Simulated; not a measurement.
# Quasi-harmonic thermodynamics of GaSb (F-43m)

How much does GaSb expand with temperature?

Program: an electronic-structure code. Level of theory: DFT LDA, scalar-relativistic, plane waves, PAW; PAW set soft_1. Results are calculated unless marked as measured.

The database entry behind the starting cell differs from later determinations by our own check (about 0.4 % long), so it need not match the best structure at ambient conditions.

## 1. Set-up

Symmetry: F-43m, No. 216, cubic system. The conventional cell has a = 6.118 Å, b = 6.118 Å, c = 6.118 Å, α = 90.00°, β = 90.00°, γ = 90.00°. Ga has 4 Sb at 2.65 Å nearest. Sb has 4 Ga at 2.65 Å nearest. Farther neighbours are not listed.

## 2. Probe on a coarse mesh

A cheap single point shows whether the cell is a metal or an insulator and how far it is from rest; that sets the k-mesh and the occupations of what follows.

File input.yaml:

```yaml
crystal:
  lattice:
    - [0.0, 3.059, 3.059]
    - [3.059, 0.0, 3.059]
    - [3.059, 3.059, 0.0]
  atoms:
    - { symbol: Ga, position: [0.0, 0.0, 0.0] }
    - { symbol: Sb, position: [0.25, 0.25, 0.25] }
kpoints:
  mp_grid: { grid: [6, 6, 6] }
hamiltonian:
  xc: lda
  pseudopotentials: { kind: paw, paw: { folder: soft_1 }, xc_functional: pbe }
scf:
  occupations: { method: gaussian, width: 0.1 }
  lower_state_search: "off"
output:
  forces: true
  stress: true
  eigenvalues: true
```

On the command line:

```console
$ dft run input.yaml --threads 8 --pin off --max-ram 16384MiB --backend cpu --events-out ev --progress --plain --runs-dir out
```

Numbers of over 12 decimals in the logs are rounded to 6 here.

Log:

```text
Engine: dft, aarch64-unknown-linux-gnu
Pseudopotentials: kind: paw
Pseudopotential: Ga, paw, valence charge 13, recommended cutoff 420 eV (normal), soft_1/Ga.paw
Pseudopotential: Sb, paw, valence charge 15, recommended cutoff 420 eV (normal), soft_1/Sb.paw
Functional definition: SPW92
  exchange = slater_x
  correlation = pw_c
Crystal: 2 atoms, lattice volume = 57.249 Å³
Basis set: ecut = 420 eV, 1139 PW (Γ)
Bands: 18, of which v1, the nominal top of the filled ones, is band 14 counted from 1 (13 counted from 0)
Symmetry: 24 space group operations
Space group: F-43m (ITA 216), of the structure as read, at distance tolerance 3.9e-5 Å
k-points: 16 of 216 (time reversal used)
Non-local potential: Ga, projectors of the file, l = 0: 2, l = 1: 2, l = 2: 3, l = 3: 1
Non-local potential: Sb, projectors of the file, l = 0: 2, l = 1: 2, l = 2: 2, l = 3: 1
PAW form: soft (Blöchl's): semilocal exchange-correlation on the pseudo side does not see the compensation charge
PAW frozen core: Ga, regenerated for the run's functional, and the local potential with it (the file was generated under x = pbe(κ = 0.804, μ = 0.219515), c = pbe(β = 0.066725))
PAW frozen core: Sb, regenerated for the run's functional, and the local potential with it (the file was generated under x = pbe(κ = 0.804, μ = 0.219515), c = pbe(β = 0.066725))
PAW one-centre angular grid: Ga, 590 points (default); XC on 64 Gauss nodes
PAW one-centre angular grid: Sb, 590 points (default); XC on 64 Gauss nodes
Initial density: superposition of atomic densities (chi_scale 0.1, normalization cell, long waves kept (reshape's long-wave potential 0.00 eV rms))
Initial wavefunctions: pseudopotential atomic-orbital guess
Functional: x = slater, c = lda
SCF iter   1: F=—  HF=-10043.206721 eV  |F-HF|=—  |Δ(HF+E_count)|=         —  Δρ=3.08e-2  dr2=4.47e-1  ethr=3.10e-3  ⟨swp⟩=5.6  Hψ=1539  notcnv=0
preconditioner: auto → none  [insulator: Δε(μ)=0.327 eV  Ē_g=14.809 eV  σ=0.100 eV  W_gap=0.67  n_scr=14 (ndim 8)  ℏωp=20.8 eV  f_vac=0.007  D(μ)=0.14/eV (n_scr^D=0)  ε∞_Penn≈3.0]
SCF iter   2: F=—  HF=-10043.092617 eV  |F-HF|=—  |Δ(HF+E_count)|=   1.14e-1  Δρ=1.37e-2  dr2=6.89e-2  ethr=1.60e-3  ⟨swp⟩=2.1  Hψ=481  notcnv=0
SCF iter   3: F=—  HF=-10043.084191 eV  |F-HF|=—  |Δ(HF+E_count)|=   8.43e-3  Δρ=4.96e-3  dr2=1.36e-2  ethr=2.46e-4  ⟨swp⟩=2.0  Hψ=496  notcnv=0
SCF iter   4: F=—  HF=-10043.078473 eV  |F-HF|=—  |Δ(HF+E_count)|=   5.72e-3  Δρ=8.94e-4  dr2=2.57e-4  ethr=4.84e-5  ⟨swp⟩=2.0  Hψ=494  notcnv=0
SCF iter   5: F=—  HF=-10043.078407 eV  |F-HF|=—  |Δ(HF+E_count)|=   6.62e-5  Δρ=4.31e-4  dr2=3.47e-5  ethr=9.16e-7  ⟨swp⟩=2.0  Hψ=433  notcnv=0
SCF iter   6: F=—  HF=-10043.078404 eV  |F-HF|=—  |Δ(HF+E_count)|=   3.11e-6  Δρ=2.05e-5  dr2=1.86e-7  ethr=1.24e-7  ⟨swp⟩=2.0  Hψ=454  notcnv=0
SCF iter   7: F=-10043.078404 eV  HF=-10043.078404 eV  |F-HF|=1.22e-9  |Δ(HF+E_count)|=   6.97e-9  Δρ=4.56e-6  dr2=6.40e-9  ethr=3.57e-10  ⟨swp⟩=6.9  Hψ=1438  notcnv=0
SCF 1 converged in 7 iterations: F = -10043.078404 eV  dr2 = 6.40e-9
  greatest PAW one-centre occupation: 0.996 electrons in one spin orbital (limit 2), on the Sb atom at site 1 (counted from 0), in its partial waves of l = 2
SCF converged after 7 iterations
Free energy (F): -10043.078404 eV
Harris-Foulkes:  -10043.078404 eV  (|F-HF|=1.22e-9)
Internal energy: -10043.077684 eV  (E = F + TS)
E sigma→0 (E₀):  -10043.078044 eV
Entropy (-TS):   -0.000720 eV (-0.360 meV/atom)
Fermi energy:    7.537050 eV
--- Per-component energies (eV) ---
  E_band       = -267.008942
  E_kinetic    = 276.961986
  E_local      = -3388.487655  (includes V_loc(G=0)·N_el)
  E_nonlocal   = 302.768258
  E_hartree    = 1729.794923
  E_xc         = -161.120826
  E_vxc        = -147.097367  (∫ρ·V_xc dr)
  E_paw        = -6311.362417  (= ΣΔE_a)
  E_vpaw       = -770.740323  (= ΣTr[D̂ρ^β])
  E_aug_tail   = -0.000106  (compensation charges beyond the density's cutoff)
  E_ewald      = -2493.919138
  E_core_change = 2.287292  (= ΣΔE_core)
  E_smearing   = -0.000720  (= −TS)
  E_closure    = 0.000000  (closes the sum)
  Σ components = -10043.078404   (vs F -10043.078404, Δ=0.00e0)
--- Forces (eV/Å), atoms counted from 1 ---
  atom   1  Ga     0.00000000     0.00000000    -0.00000000
  atom   2  Sb    -0.00000000     0.00000000     0.00000000
  max |Σ_I F_I| component: 2.59e-16 eV/Å
--- Stress (GPa, compression-positive) ---
       -1.642370      -0.000000      -0.000000
        0.000000      -1.642370       0.000000
       -0.000000       0.000000      -1.642370
  P = ⅓ Tr σ = -1.6424 GPa (-16.424 kbar)
--- Band table (eV; the first three rows and the last of 16) ---
  k-point 0: bands = [... 10 lower, -4.0303, 7.3302, 7.5065, 7.5065, 7.5065, 10.2761, 10.2761, 10.2761]
  k-point 1: bands = [... 10 lower, -3.7496, 4.7335, 7.1053, 7.1053, 8.4025, 10.8159, 10.8159, 11.3756]
  k-point 2: bands = [... 10 lower, -3.0024, 2.2828, 6.5638, 6.5638, 7.9791, 11.2660, 11.2660, 13.8238]
  k-point 15: bands = [... 10 lower, -1.5725, 0.7595, 4.3184, 4.4922, 10.0090, 10.2685, 13.5349, 13.5660]
```

The job ended after 0.49 s (8 threads of Arm Neoverse V1, shared host; peak memory 0.34 GiB).

Reading the cycles: dr2 is the Hartree energy of the density residual (eV), the measure of convergence; HF is the Harris–Foulkes estimate of the energy, which meets the free energy F at convergence.

Numbers from this step:

| Quantity | Value |
| --- | --- |
| pressure | -1.642 GPa |
| volume per atom | 28.62 Å³/atom |
| gap on the k-mesh | 0 eV |

The start is under -1.6 GPa at this level and looks like a metal on this mesh.

## 3. Relaxation

Phonons are second derivatives about a minimum, so cell and atoms are relaxed first, inside the symmetry of the start.

Changes to input.yaml since step 2:

```diff
@@ -9,3 +9,3 @@
 kpoints:
-  mp_grid: { grid: [6, 6, 6] }
+  mp_grid: { grid: [12, 12, 12] }
 hamiltonian:
@@ -20 +20,6 @@
   eigenvalues: true
+relax:
+  adjacent_minimum: "off"
+  f_tol: 0.005
+  max_steps: 80
+  cell: { stress_tol: 0.05 }
```

Log:

```text
[...]
Crystal: 2 atoms, lattice volume = 57.249 Å³
Basis set: ecut = 420 eV, 1139 PW (Γ)
Bands: 18, of which v1, the nominal top of the filled ones, is band 14 counted from 1 (13 counted from 0)
Symmetry: 24 space group operations
[...]
k-points: 72 of 1728 (time reversal used)
[...]
SCF iter   1: F=—  HF=-10043.237517 eV  |F-HF|=—  |Δ(HF+E_count)|=         —  Δρ=3.05e-2  dr2=4.38e-1  ethr=3.10e-3  ⟨swp⟩=5.8  Hψ=6988  notcnv=0
[...]
SCF iter   7: F=-10043.111288 eV  HF=-10043.111288 eV  |F-HF|=1.09e-9  |Δ(HF+E_count)|=   3.27e-9  Δρ=4.30e-6  dr2=5.93e-9  ethr=3.57e-10  ⟨swp⟩=6.9  Hψ=6463  notcnv=0
SCF 1 converged in 7 iterations: F = -10043.111288 eV  dr2 = 5.93e-9
[...]
relax step   1: F+E_penalty+E_count = -10043.11128771 eV  Δ(F+E_penalty+E_count) = +0.000e0 eV  max|allowed force component| = 1.109e-16 eV/Å  Δτ_max = 0.0000 Å  P = -1.743 GPa  Ω = 57.249 Å³  (7 SCF iters, dr2 threshold 1.00e-7 eV, accepted)
Crystal: 2 atoms, lattice volume = 54.713 Å³
Basis set: ecut = 420 eV, 1067 PW (Γ)
[...]
iter 1 solved again at ethr=7.15e-6 eV; its pass at ethr=3.10e-3 eV (dr2=2.00e-3 eV) is discarded
[...]
SCF iter   5: F=-10043.121103 eV  HF=-10043.121103 eV  |F-HF|=5.14e-8  |Δ(HF+E_count)|=   8.41e-8  Δρ=1.86e-5  dr2=8.48e-8  ethr=7.14e-10  ⟨swp⟩=7.0  Hψ=6909  notcnv=0
SCF 2 converged in 5 iterations: F = -10043.121103 eV  dr2 = 8.48e-8
relax step   2: F+E_penalty+E_count = -10043.12110308 eV  Δ(F+E_penalty+E_count) = -9.815e-3 eV  max|allowed force component| = 9.541e-18 eV/Å  Δτ_max = 0.0000 Å  P = +0.638 GPa  Ω = 54.713 Å³  energy of the carried Pulay correction = +2.765e-4 eV  (5 SCF iters, dr2 threshold 2.00e-7 eV, accepted)
Crystal: 2 atoms, lattice volume = 55.371 Å³
[...]
SCF iter   4: F=-10043.122242 eV  HF=-10043.122242 eV  |F-HF|=2.68e-8  |Δ(HF+E_count)|=   1.56e-6  Δρ=2.13e-5  dr2=1.31e-7  ethr=7.14e-10  ⟨swp⟩=5.1  Hψ=7187  notcnv=0
SCF 3 converged in 4 iterations: F = -10043.122242 eV  dr2 = 1.31e-7
relax step   3: F+E_penalty+E_count = -10043.12224239 eV  Δ(F+E_penalty+E_count) = -1.139e-3 eV  max|allowed force component| = 3.558e-17 eV/Å  Δτ_max = 0.0000 Å  P = -0.040 GPa  Ω = 55.371 Å³  energy of the carried Pulay correction = +2.036e-4 eV  (4 SCF iters, dr2 threshold 2.00e-7 eV, accepted)
[...]
SCF iter   6: F=-10043.122037 eV  HF=-10043.122037 eV  |F-HF|=0.00e0  |Δ(HF+E_count)|=  3.64e-12  Δρ=5.61e-8  dr2=6.92e-13  ethr=1.00e-12  ⟨swp⟩=6.0  Hψ=6066  notcnv=0
SCF 4 converged in 6 iterations: F = -10043.122037 eV  dr2 = 6.92e-13
relax step   4: F+E_penalty+E_count = -10043.12203697 eV  Δ(F+E_penalty+E_count) = +2.054e-4 eV  max|allowed force component| = 4.466e-17 eV/Å  Δτ_max = 0.0000 Å  P = -0.039 GPa  Ω = 55.371 Å³  stress off target by 3.93e-2 GPa  SCF on the basis re-selected at this cell (its energy is not comparable with the rows above)  (6 SCF iters)
basis re-selected at this cell: Δ(F+E_penalty+E_count) = +2.054e-4 eV, ΔP = +0.000 GPa vs the last step (what re-selecting the basis moved, of the pressure what is left beyond the Pulay correction that the steps carried, after the strain that the cell walked since its last selection, with what the two solves' SCF thresholds leave and, on support functions, any second-order correction that the steps lacked; it is no m [...]
SCF converged after 6 iterations
Free energy (F): -10043.122037 eV
[...]
Internal energy: -10043.121929 eV  (E = F + TS)
E sigma→0 (E₀):  -10043.121983 eV
Entropy (-TS):   -0.000108 eV (-0.054 meV/atom)
Fermi energy:    8.011653 eV
[...]
--- Stress (GPa, compression-positive) ---
       -0.039298      -0.000000      -0.000000
       -0.000000      -0.039298       0.000000
       -0.000000       0.000000      -0.039298
  P = ⅓ Tr σ = -0.0393 GPa (-0.393 kbar)
--- Band table (eV; the first three rows and the last of 72) ---
  k-point 0: bands = [... 10 lower, -3.8302, 7.9408, 7.9408, 7.9408, 8.0053, 10.7088, 10.7088, 10.7088]
  k-point 1: bands = [... 10 lower, -3.7559, 6.6100, 7.8104, 7.8104, 8.8615, 10.8859, 10.8859, 10.9725]
  k-point 2: bands = [... 10 lower, -3.5374, 5.1685, 7.5178, 7.5178, 8.9432, 11.2715, 11.2715, 11.9131]
  k-point 71: bands = [... 10 lower, -1.2219, 1.0920, 4.4328, 4.6579, 11.6829, 12.2234, 12.3698, 12.6673]
--- Relaxed structure (3 steps of the walk, 3 accepted, 1 SCFs on fresh bases) ---
  F+E_penalty+E_count = -10043.12203697 eV   max|allowed force component| = 4.466e-17 eV/Å   (the final SCF, on the basis selected at the relaxed cell)
  cell:  # Å, volume = 55.3706 Å³
    - [0, 3.025169, 3.025169]
    - [3.025169, 0, 3.025169]
    - [3.025169, 3.025169, 0]
  atoms:
    - { symbol: Ga, position: [0, 0, 0] }
    - { symbol: Sb, position: [0.25, 0.25, 0.25] }
```

Wall time 4.7 s (8 threads); peak memory 0.48 GiB.

Step by step:

```tsv
step	energy less that of the first step (eV)	largest force component (eV/Å)	pressure (GPa)	volume (Å³)
1	0.0000	0.0000	-1.74	57.25
2	-0.0098	0.0000	0.64	54.71
3	-0.0110	0.0000	-0.04	55.37
4*	-0.0107	0.0000	-0.04	55.37
```

Relaxation steps marked * repeat the geometry before them on a plane-wave basis chosen anew for their cell, so energy and pressure can jump there.

Forces are held to the 24 operations that the run works with; a distortion that breaks them can't arise in this run.

```tsv
conventional cell, symmetrised	before	after	change
a (Å)	6.118	6.050	-1.1 %
b (Å)	6.118	6.050	-1.1 %
c (Å)	6.118	6.050	-1.1 %
volume (Å³/atom)	28.62	27.69	-3.3 %
```

Final coordinates:

```
Ga Sb
1.0
     0.00000    3.02517    3.02517
     3.02517    0.00000    3.02517
     3.02517    3.02517    0.00000
Ga Sb
1 1
Direct
  0.00000 0.00000 0.00000
  0.25000 0.25000 0.25000
```

Numbers from this step:

| Quantity | Value |
| --- | --- |
| pressure | -0.03930 GPa |
| volume per atom | 27.69 Å³/atom |

The relaxation ends with a pressure of -0.04 GPa.

## 4. Tight relaxation

The relaxation is repeated with tighter thresholds on force and stress, since phonons are sensitive to what is left; a change of mesh or smearing in the input moves the cell too.

input.yaml, the sections that differ from step 3:

```yaml
crystal:
  lattice:
    - [0.0, 3.0251688409, 3.0251688409]
    - [3.0251688409, 0.0, 3.0251688409]
    - [3.0251688409, 3.0251688409, 0.0]
  atoms:
    - { symbol: Ga, position: [0.0, 0.0, 0.0] }
    - { symbol: Sb, position: [0.25, 0.25, 0.25] }
scf:
  occupations: { method: methfessel_paxton, width: 0.2 }
  lower_state_search: "off"
relax:
  adjacent_minimum: "off"
  f_tol: 0.001
  max_steps: 60
  cell: { stress_tol: 0.01 }
# kpoints, hamiltonian, output: as in step 3
```

Log:

```text
[...]
Crystal: 2 atoms, lattice volume = 55.371 Å³
Basis set: ecut = 420 eV, 1067 PW (Γ)
Bands: 18, of which v1, the nominal top of the filled ones, is band 14 counted from 1 (13 counted from 0)
Symmetry: 24 space group operations
[...]
k-points: 72 of 1728 (time reversal used)
[...]
k-point 71: bands = [... 10 lower, -1.2134, 1.0993, 4.4399, 4.6650, 11.6966, 12.2346, 12.3825, 12.6780]
--- Relaxed structure (3 steps of the walk, 3 accepted, 1 SCFs on fresh bases) ---
[...]
cell:  # Å, volume = 55.3265 Å³
    - [0, 3.024366, 3.024366]
    - [3.024366, 0, 3.024366]
    - [3.024366, 3.024366, 0]
  atoms:
    - { symbol: Ga, position: [0, 0, 0] }
    - { symbol: Sb, position: [0.25, 0.25, 0.25] }
[key lines of the parts left out:]
SCF converged after 9 iterations
Free energy (F): -10043.121822 eV
Fermi energy:    8.005542 eV
P = ⅓ Tr σ = -0.0000 GPa (-0.000 kbar)
```

It took 4.8 s on 8 threads; peak memory 0.48 GiB.

Little changed from the start: no atom moved by 0.005 Å and no cell edge by 0.1 %.

This step gave:

- pressure: -3.48e-5 GPa
- volume per atom: 27.66 Å³/atom
- gap on the k-mesh: 0.07011 eV

The residual pressure is -3.5e-5 GPa, small enough for phonons.

[end of part 1 of 2]

[Logs are printed without paths, hosts, clocks, repeated set-up lines and the standing remarks that a program may print on its own settings, such as how far it seeks lower states.]

[Hosts, paths, dates, database ids (printed as entryN), source tags and the programs' standing remarks are cut or masked in the printed files.]

[A step with changed settings may run another functional than the one named; its input shows which.]

[Pressures of single members of a volume series are the stress at the run's cutoff; with an incomplete basis they can lie off −dE/dV of the same runs, and they are not shown converged.]
